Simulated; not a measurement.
# Sensitivity of the G0W0 gap of ZrO2 (P2_1/c)

A base run on ZrO2 (P2_1/c), then changed inputs.

Calculated with an electronic-structure code; G0W0 on r2SCAN, plane waves, PAW.

In doubt: masses and optical values from hybrid runs of this build are listed as unsure (step 4), which bears on the screening that GW takes from such a start.

## 1. The starting structure

The structure is monoclinic, space group P2_1/c (No. 14). Conventional cell: a = 5.149 Å, b = 5.202 Å, c = 5.323 Å, α = 90.00°, β = 99.16°, γ = 90.00°. Zr has 7 O at 2.05 to 2.27 Å nearest. Nearest to O lie 4 Zr at 2.15 to 2.27 Å. Nearest to O lie 3 Zr at 2.05 to 2.16 Å. Farther neighbours and most contacts between anions are not listed.

The cell and positions come from the Crystallography Open Database and are kept as given unless a step says otherwise. The default PAW set here is soft_2. Its files were made with PBE.

## 2. The base run: 2×2×2 mesh, 358 empty bands, screening to 108 eV

Now the one-shot GW correction: screening in the RPA, then the self-energy of the levels asked for.

Contents of input.yaml:

```yaml
crystal:
  lattice:
    - [5.1487, 0.0, 0.0]
    - [0.0, 5.2023, 0.0]
    - [-0.8477618041, 0.0, 5.2551587544]
  atoms:
    - { symbol: Zr, position: [0.2762, 0.0397, 0.209] }
    - { symbol: Zr, position: [0.7238, 0.5397, 0.291] }
    - { symbol: Zr, position: [0.7238, 0.9603, 0.791] }
    - { symbol: Zr, position: [0.2762, 0.4603, 0.709] }
    - { symbol: O, position: [0.449, 0.7559, 0.4792] }
    - { symbol: O, position: [0.551, 0.2559, 0.0208] }
    - { symbol: O, position: [0.551, 0.2441, 0.5208] }
    - { symbol: O, position: [0.449, 0.7441, 0.9792] }
    - { symbol: O, position: [0.0694, 0.3315, 0.3463] }
    - { symbol: O, position: [0.9306, 0.8315, 0.1537] }
    - { symbol: O, position: [0.9306, 0.6685, 0.6537] }
    - { symbol: O, position: [0.0694, 0.1685, 0.8463] }
kpoints:
  mp_grid: { grid: [2, 2, 2] }
hamiltonian:
  xc: r2scan
scf:
  occupations: { method: fixed }
gw:
  n_empty_bands: 358
  ecut_chi: 108
  qp_bands: [v4, c4]
  qp_kpoints: band_edges
  screening: { model: contour_deformation }
```

Command:

```console
> dft run input.yaml --threads 3 --pin off --max-ram 92160MiB --backend cuda --events-out ev --progress --plain --runs-dir out --devices 1 --max-vram 13GiB
```

Numbers of over 12 decimals in the logs are rounded to 6 here.

The program printed:

```text
GPUs: using 1 of 1 available (devices: 1).
Engine: dft, x86_64-unknown-linux-gnu
Pseudopotentials: kind: paw
Pseudopotential: Zr, paw, valence charge 12, recommended cutoff 500 eV (meta_gga), Zr.paw
Pseudopotential: O, paw, valence charge 6, recommended cutoff 500 eV (meta_gga), O.paw
Functional definition: r2SCAN
  parameter k0 = 0.174
  parameter k1 = 0.065
  parameter a1 = 4.9479
  exchange = r2scan_x(k0 = k0, k1 = k1, a1 = a1)
  correlation = r2scan_c
device memory: the entry about to start is reckoned to put 3.0 GiB on a device that reports 54.7 GiB free (of which the cap on the GPU budget leaves the run 13.0 GiB)
GPU FFT provider: cuFFT
GPU libraries: cuBLAS 13.8.2, cuFFT 12.4.0, cuSOLVER 12.3.4
Crystal: 12 atoms, lattice volume = 140.760 Å³
Basis set: ecut = 500 eV, 3617 PW (Γ), exchange–correlation on 160×160×160 points (64 copies of the dense FFT grid, shifted against one another)
Bands: 60, of which v1, the nominal top of the filled ones, is band 48 counted from 1 (47 counted from 0)
Symmetry: 4 space group operations
Space group: P21/c (ITA 14), of the structure as read, at distance tolerance 5.2e-5 Å
k-points: 8
Non-local potential: Zr, projectors of the file, l = 0: 3, l = 1: 2, l = 2: 2, l = 3: 2
Non-local potential: O, projectors of the file, l = 0: 2, l = 1: 2, l = 2: 1
PAW form: soft (Blöchl's): semilocal exchange-correlation on the pseudo side does not see the compensation charge
PAW frozen core: Zr, regenerated for the run's functional (the file was generated under x = pbe(κ = 0.804, μ = 0.219515), c = pbe(β = 0.066725))
PAW frozen core: O, regenerated for the run's functional (the file was generated under x = pbe(κ = 0.804, μ = 0.219515), c = pbe(β = 0.066725))
PAW one-centre angular grid: Zr, 590 points (default); XC on 160 Gauss nodes
PAW one-centre angular grid: O, 302 points (default); XC on 160 Gauss nodes
Initial density: superposition of atomic densities (neutral atoms: chi_scale 0, normalization atom), corrected by the library's trained network
Initial wavefunctions: pseudopotential atomic-orbital guess
GPU buffer pool allocated for 64000 grid points (all kernels)
GPU transforms: local potential and band sums: pruned to the plane-wave sphere, on 40×40×40
Functional: x = r2scan, c = r2scan; τ floored in thin density (d = 2e-4 eV/Å³)
SCF iter   1: F=—  HF=-21352.646000 eV  |F-HF|=—  |Δ(HF+E_count)|=         —  Δρ=1.43e-2  dr2=3.45e-1  dr2_τ=7.42e-1  ethr=1.77e-3  ⟨swp⟩=4.6  Hψ=1539  notcnv=0  defer=79
preconditioner: auto → Resta (q_TF=auto, 2.560 Å⁻¹)  ε∞=3.7  [insulator: Δε(μ)=4.483 eV  Ē_g=17.817 eV  n_scr=34 (ndim 8)  ℏωp=29.4 eV  f_vac=0.028  ε∞_Penn≈3.7]
[...]
NSCF: frozen V_eff on 1 k-points
device memory: the entry about to start is reckoned to put 0.8 GiB on a device that reports 54.8 GiB free (of which the cap on the GPU budget leaves the run 13.0 GiB)
NSCF: frozen V_eff on 1 k-points
SCF converged after 8 iterations
Free energy (F): -21352.871986 eV
Harris-Foulkes:  -21352.871986 eV  (|F-HF|=3.03e-9)
Internal energy: -21352.871986 eV  (E = F + TS)
E sigma→0 (E₀):  -21352.871986 eV
Fermi energy:    10.200577 eV
--- Per-component energies (eV) ---
  E_band       = -442.391224
  E_kinetic    = 2757.214922
  E_local      = -5078.706386  (includes V_loc(G=0)·N_el)
  E_nonlocal   = 678.243022
  E_hartree    = 1706.682562
  E_xc         = -1221.663273
  E_vxc        = -1704.974657  (∫ρ·V_xc dr)
  E_paw        = -13158.546248  (= ΣΔE_a)
  E_vpaw       = -611.517997  (= ΣTr[D̂ρ^β])
  E_aug_tail   = 0.008201  (compensation charges beyond the density's cutoff)
  E_vtau       = 103.970584  (kinetic-family band-sum trace: ∫τ·v_τ [+ j·A + Jᵃ·Aᵃ] dr)
  E_ewald      = -7035.190292
  E_core_change = -0.914494  (= ΣΔE_core)
  E_smearing   = -0.000000  (= −TS)
  E_closure    = -0.000000  (closes the sum)
  Σ components = -21352.871986   (vs F -21352.871986, Δ=0.00e0)
--- Band table (eV; the first three rows and the last of 8) ---
  k-point 0: bands = [... 44 lower, 9.5878, 9.6843, 9.9743, 10.2006, 14.7244, 15.0989, 15.3461, 15.6368, ... 8 higher]
  k-point 1: bands = [... 44 lower, 9.4184, 9.4184, 9.7335, 9.7335, 14.9371, 14.9371, 15.2588, 15.2588, ... 8 higher]
  k-point 2: bands = [... 44 lower, 9.3775, 9.3775, 9.7569, 9.7569, 15.2165, 15.2165, 15.6075, 15.6075, ... 8 higher]
  k-point 7: bands = [... 44 lower, 9.1816, 9.1816, 9.4967, 9.4967, 14.7831, 14.7831, 15.3301, 15.3301, ... 8 higher]
--- G₀W₀: contour deformation, 6 samples at zero and on the imaginary axis and 1 off it, 8 q-points, 358 empty bands' worth ---
  eigenvalues of the whole cell's RPA ε∞ on this k-mesh (on a slab, of 1 + 4πα/V) = 4.3794, 4.7082, 4.7356; static W/v taken at q = 0 is 0.217069
  gw.qp_kpoints: band_edges: 8 of 8 stored k-points solved, in 1 pass; an edge of the gap read off the rows below is read off those points alone
    ik  band        ε_KS         Σx   Σc(E_QP)       V_xc       Z   E_QP_lin       E_QP  E_QP is
     0    45      9.5878   -25.8179     4.5226   -21.1001  0.7668     9.3922     9.3927  root
     0    46      9.6843   -26.3879     4.5479   -21.6501  0.7717     9.4940     9.4944  root
     0    47      9.9743   -26.5417     4.5836   -21.7925  0.7712     9.8084     9.8087  root
     0    48     10.2006   -25.8680     4.6372   -21.0591  0.7621    10.0285    10.0288  root
     0    49     14.7244   -10.0707    -5.0276   -15.9695  0.8142    15.6030    15.5955  root
     0    50     15.0989   -10.8699    -5.3808   -17.2606  0.8064    16.1199    16.1088  root
     0    51     15.3461   -11.1697    -5.0293   -17.1954  0.8042    16.3532    16.3426  root
     0    52     15.6368   -11.1883    -5.4054   -17.6384  0.7983    16.6945    16.6815  root
[...]
7    49     14.7831   -10.9159    -4.8588   -16.7136  0.8088    15.7307    15.7220  root
     7    50     14.7831   -10.9159    -4.8588   -16.7136  0.8088    15.7307    15.7220  root
     7    51     15.3301   -10.8722    -5.1375   -16.9858  0.8068    16.3164    16.3063  root
     7    52     15.3301   -10.8722    -5.1375   -16.9858  0.8068    16.3164    16.3063  root
```

The job ended after 25 s (1 × NVIDIA H100 80GB HBM3 (shared by 6 runs) with 3 threads of AMD EPYC 7R13 (Zen 3), shared host; peak memory 1.6 GiB).

The column dr2 measures how far the density is from self-consistency, as an energy; F and HF (Harris–Foulkes) agree once it is small.

Numbers from this step:

```
bands summed                                 : 406
RPA ε∞ on this mesh (eigenvalues)            : 4.379, 4.708, 4.736
plane waves in the screening matrix          : 363
q-points in the mesh                         : 8
G0W0 gap on the mesh                         : 5.253 eV
k of the valence top                         : 0, 0, 0
k of the conduction bottom                   : -0.5, 0, 0
starting gap on the mesh                     : 4.162 eV
Z at the valence top                         : 0.7621
Z at the conduction bottom                   : 0.8122
least direct G0W0 gap on the computed points : 5.336 eV
```

The gap on the mesh goes from 4.16 eV to 5.25 eV, a correction of +1.09 eV. Between the two edge states, bare exchange in place of the xc potential would open the gap by 10.55 eV, and correlation takes back 9.46 eV.

## 3. Variant: coarser q mesh

input.yaml, as its differences from that of step 2:

```diff
@@ -25,4 +25,4 @@
 gw:
-  n_empty_bands: 358
-  ecut_chi: 108
+  n_empty_bands: 319
+  ecut_chi: 100
   qp_bands: [v4, c4]
@@ -30 +30,2 @@
   screening: { model: contour_deformation }
+  q_mesh: [1, 1, 1]
```

The program printed:

```text
GPUs: using 1 of 1 available (devices: 1).
[...]
GPU FFT provider: cuFFT
GPU libraries: cuBLAS 13.8.2, cuFFT 12.4.0, cuSOLVER 12.3.4
Crystal: 12 atoms, lattice volume = 140.760 Å³
Basis set: ecut = 500 eV, 3617 PW (Γ), exchange–correlation on 160×160×160 points (64 copies of the dense FFT grid, shifted against one another)
Bands: 60, of which v1, the nominal top of the filled ones, is band 48 counted from 1 (47 counted from 0)
Symmetry: 4 space group operations
[...]
k-points: 8
[...]
GPU buffer pool allocated for 64000 grid points (all kernels)
[...]
SCF iter   1: F=—  HF=-21352.646000 eV  |F-HF|=—  |Δ(HF+E_count)|=         —  Δρ=1.43e-2  dr2=3.45e-1  dr2_τ=7.42e-1  ethr=1.77e-3  ⟨swp⟩=4.6  Hψ=1539  notcnv=0  defer=79
[...]
SCF iter   8: F=-21352.871986 eV  HF=-21352.871986 eV  |F-HF|=3.03e-9  |Δ(HF+E_count)|=   1.38e-7  Δρ=3.05e-6  dr2=1.16e-8  dr2_τ=1.25e-9  ethr=1.04e-10  ⟨swp⟩=9.5  Hψ=1831  notcnv=0
SCF 1 converged in 8 iterations: F = -21352.871986 eV  dr2 = 1.16e-8
[...]
NSCF: frozen V_eff on 8 k-points
[...]
G₀W₀ screening: q 1/1
[... further progress lines ...]
[...]
SCF converged after 8 iterations
Free energy (F): -21352.871986 eV
[...]
Internal energy: -21352.871986 eV  (E = F + TS)
E sigma→0 (E₀):  -21352.871986 eV
Fermi energy:    10.200577 eV
[...]
--- Band table (eV; the first three rows and the last of 8) ---
  k-point 0: bands = [... 44 lower, 9.5878, 9.6843, 9.9743, 10.2006, 14.7244, 15.0989, 15.3461, 15.6368, ... 8 higher]
  k-point 1: bands = [... 44 lower, 9.4184, 9.4184, 9.7335, 9.7335, 14.9371, 14.9371, 15.2588, 15.2588, ... 8 higher]
  k-point 2: bands = [... 44 lower, 9.3775, 9.3775, 9.7569, 9.7569, 15.2165, 15.2165, 15.6075, 15.6075, ... 8 higher]
  k-point 7: bands = [... 44 lower, 9.1816, 9.1816, 9.4967, 9.4967, 14.7831, 14.7831, 15.3301, 15.3301, ... 8 higher]
[...]
bands read: the sum over 367 bands ends inside a degenerate multiplet in 6 slots, whose members it reads at an even weight; the widest, k=1: bands 367 to 368 (counted from 1) at 1/2 each
[...]
0    45      9.5878   -26.5309     5.1636   -21.1001  0.7578     9.3197     9.3206  root
     0    46      9.6843   -27.0914     5.1778   -21.6501  0.7626     9.4200     9.4208  root
     0    47      9.9743   -27.2057     5.1868   -21.7925  0.7626     9.7472     9.7478  root
     0    48     10.2006   -26.5247     5.2453   -21.0591  0.7536     9.9796     9.9802  root
     0    49     14.7244    -9.6114    -5.4683   -15.9695  0.8037    15.6230    15.6141  root
     0    50     15.0989   -10.3445    -5.8547   -17.2606  0.7975    16.1741    16.1603  root
     0    51     15.3461   -10.7823    -5.3951   -17.1954  0.7964    16.3763    16.3641  root
     0    52     15.6368   -10.8785    -5.7050   -17.6384  0.7927    16.7055    16.6917  root
[...]
7    49     14.7831   -10.5211    -5.2582   -16.7136  0.7997    15.7271    15.7174  root
     7    50     14.7831   -10.5211    -5.2582   -16.7136  0.7997    15.7271    15.7174  root
     7    51     15.3301   -10.5249    -5.4956   -16.9858  0.7980    16.3064    16.2954  root
     7    52     15.3301   -10.5249    -5.4956   -16.9858  0.7980    16.3064    16.2954  root
```

Wall time 20 s (1 × NVIDIA H100 80GB HBM3 (shared by 6 runs) with 3 threads); peak memory 1.5 GiB; 15 s of CPU time.

Against the base:

| setting | base | variant |
| --- | --- | --- |
| empty bands | 358 | 319 |
| screening cutoff (eV) | 108 | 100 |
| q mesh | - | [1, 1, 1] |

| quantity | variant | base |
| --- | --- | --- |
| starting gap on the mesh | 4.162 | 4.162 |
| G0W0 gap on the mesh | 5.308 | 5.253 |
| least direct G0W0 gap on the computed points | 5.413 | 5.336 |
| Z at the valence top | 0.754 | 0.762 |
| Z at the conduction bottom | 0.802 | 0.812 |

## 4. Variant: starting point

This step: G0W0 on r2SCANh, plane waves, PAW.

input.yaml, as its differences from that of step 3:

```diff
@@ -21,3 +21,3 @@
 hamiltonian:
-  xc: r2scan
+  xc: r2scanh
 scf:
@@ -30,2 +30 @@
   screening: { model: contour_deformation }
-  q_mesh: [1, 1, 1]
```

The program printed:

```text
GPUs: using 1 of 1 available (devices: 1).
[...]
davidson cushion auto → on  (no smearing: the cushion is to keep the highest requested band from converging to the state above it; pin scf.eigensolver.cushion to override)
[...]
GPU FFT provider: cuFFT
GPU libraries: cuBLAS 13.8.2, cuFFT 12.4.0, cuSOLVER 12.3.4
Crystal: 12 atoms, lattice volume = 140.760 Å³
Basis set: ecut = 500 eV, 3617 PW (Γ), exchange–correlation on 160×160×160 points (64 copies of the dense FFT grid, shifted against one another)
Bands: 60, of which v1, the nominal top of the filled ones, is band 48 counted from 1 (47 counted from 0)
Symmetry: 4 space group operations
[...]
k-points: 8
[...]
GPU buffer pool allocated for 64000 grid points (all kernels)
[...]
SCF iter   1: F=—  HF=-21352.641118 eV  |F-HF|=—  |Δ(HF+E_count)|=         —  Δρ=1.53e-2  dr2=3.91e-1  dr2_τ=7.56e-1  ethr=1.77e-3  ⟨swp⟩=6.0  Hψ=2248  notcnv=0
[...]
SCF iter   5: F=-21352.873647 eV  HF=-21352.873695 eV  |F-HF|=4.86e-5  |Δ(HF+E_count)|=   8.22e-4  Δρ=3.49e-4  dr2=1.09e-4  dr2_τ=3.78e-5  ethr=4.40e-6  ⟨swp⟩=3.0  Hψ=1212  notcnv=0
SCF 1 stopped early in 5 iterations: F = -21352.873647 eV  dr2 = 1.09e-4
[...]
GPU FFT provider: cuFFT
GPU libraries: cuBLAS 13.8.2, cuFFT 12.4.0, cuSOLVER 12.3.4
[...]
GPU buffer pool allocated for 64000 grid points (all kernels)
[...]
Frozen-core exchange: fock
[...]
Internal energy: -21350.685553 eV  (E = F + TS)
E sigma→0 (E₀):  -21350.685553 eV
Fermi energy:    9.682406 eV
[...]
--- Band table (eV; the first three rows and the last of 8) ---
  k-point 0: bands = [... 44 lower, 9.0592, 9.1486, 9.4430, 9.6824, 15.0772, 15.4859, 15.7204, 16.0403, ... 2 higher]
  k-point 1: bands = [... 44 lower, 8.8644, 8.8644, 9.1978, 9.1978, 15.3001, 15.3001, 15.6493, 15.6493, ... 2 higher]
  k-point 2: bands = [... 44 lower, 8.8373, 8.8373, 9.2165, 9.2165, 15.5866, 15.5866, 16.0021, 16.0021, ... 2 higher]
  k-point 7: bands = [... 44 lower, 8.6339, 8.6339, 8.9547, 8.9547, 15.1380, 15.1380, 15.7024, 15.7024, ... 2 higher]
  guard bands above this table: 6 of the run's 60 bands. The solve was not asked for them (output.publish_guard_bands: true or output.eigenvalues: true publishes all)
[...]
0    45      9.0592   -25.8535     4.3682   -21.6639  0.7849     9.2376     9.2380  root
     0    46      9.1486   -26.3994     4.3936   -22.1956  0.7889     9.3380     9.3383  root
     0    47      9.4430   -26.5640     4.4272   -22.3519  0.7885     9.6577     9.6581  root
     0    48      9.6824   -25.8815     4.4669   -21.6131  0.7808     9.8805     9.8808  root
     0    49     15.0772    -9.8716    -4.8162   -15.3566  0.8294    15.7495    15.7460  root
     0    50     15.4859   -10.7184    -5.1442   -16.6511  0.8220    16.2799    16.2745  root
     0    51     15.7204   -10.9627    -4.8063   -16.5601  0.8205    16.5169    16.5115  root
     0    52     16.0403   -11.0156    -5.1617   -16.9956  0.8150    16.8649    16.8586  root
[...]
7    49     15.1380   -10.6706    -4.6702   -16.0780  0.8245    15.8795    15.8752  root
     7    50     15.1380   -10.6706    -4.6702   -16.0780  0.8245    15.8795    15.8752  root
     7    51     15.7024   -10.6470    -4.9135   -16.3224  0.8229    16.4693    16.4644  root
     7    52     15.7024   -10.6470    -4.9135   -16.3224  0.8229    16.4693    16.4644  root
[key lines of the parts left out:]
Free energy (F): -21350.685553 eV
```

It took 64 s on 1 × NVIDIA H100 80GB HBM3 (shared by 6 runs) with 3 threads; peak memory 1.9 GiB.

The G0W0 gap on the mesh is 5.548 eV.

Against the base:

```csv
setting,base,variant
start,r2SCAN,r2SCANh
empty bands,358,319
screening cutoff (eV),108,100
```

```csv
quantity,variant,base
starting gap on the mesh,5.024,4.162
G0W0 gap on the mesh,5.548,5.253
least direct G0W0 gap on the computed points,5.632,5.336
Z at the valence top,0.781,0.762
Z at the conduction bottom,0.827,0.812
```

## 5. Results

```yaml
base: 5.25 eV, 25 s
coarser_q_mesh: 5.31 eV, 20 s
starting_point: 5.55 eV, 64 s
```

In words: Coarser q mesh: the gap moves by +0.05 eV; such settings are too crude to quote. The variant differs from the base in empty bands, screening cutoff and q mesh together, so the change can't be laid to one of them. Starting point: the gap moves by +0.29 eV and the time by a factor of 2.6. The variant differs from the base in start, empty bands and screening cutoff together, so the change can't be laid to one of them. All runs here use a coarse mesh and modest cutoffs; they test settings and are not final values. The 2×2×2 mesh is coarse for this cell (its supercell is 10 Å along the shortest edge). The RPA ε∞ on it, from the r2SCAN start, is 4.38, 4.71 and 4.74; such meshes misread the long-range screening, most where the gap is narrow. The many-body steps are scalar-relativistic: spin-orbit coupling is not in them.

[Paths, hosts, dates, memory and timing lines, banners, echoed tables and standing remarks are left out of the program output.]

[Logs are printed without paths, hosts, clocks, repeated set-up lines and the standing remarks that a program may print on its own settings, such as how far it seeks lower states.]

[Runs of the session that timed out or met a known fault of the program may be left out.]

[Cells called generated may have been cut or substituted from an entry of the Crystallography Open Database or the Materials Project.]

[Hosts, paths, dates, database ids (printed as entryN), source tags and the programs' standing remarks are cut or masked in the printed files.]
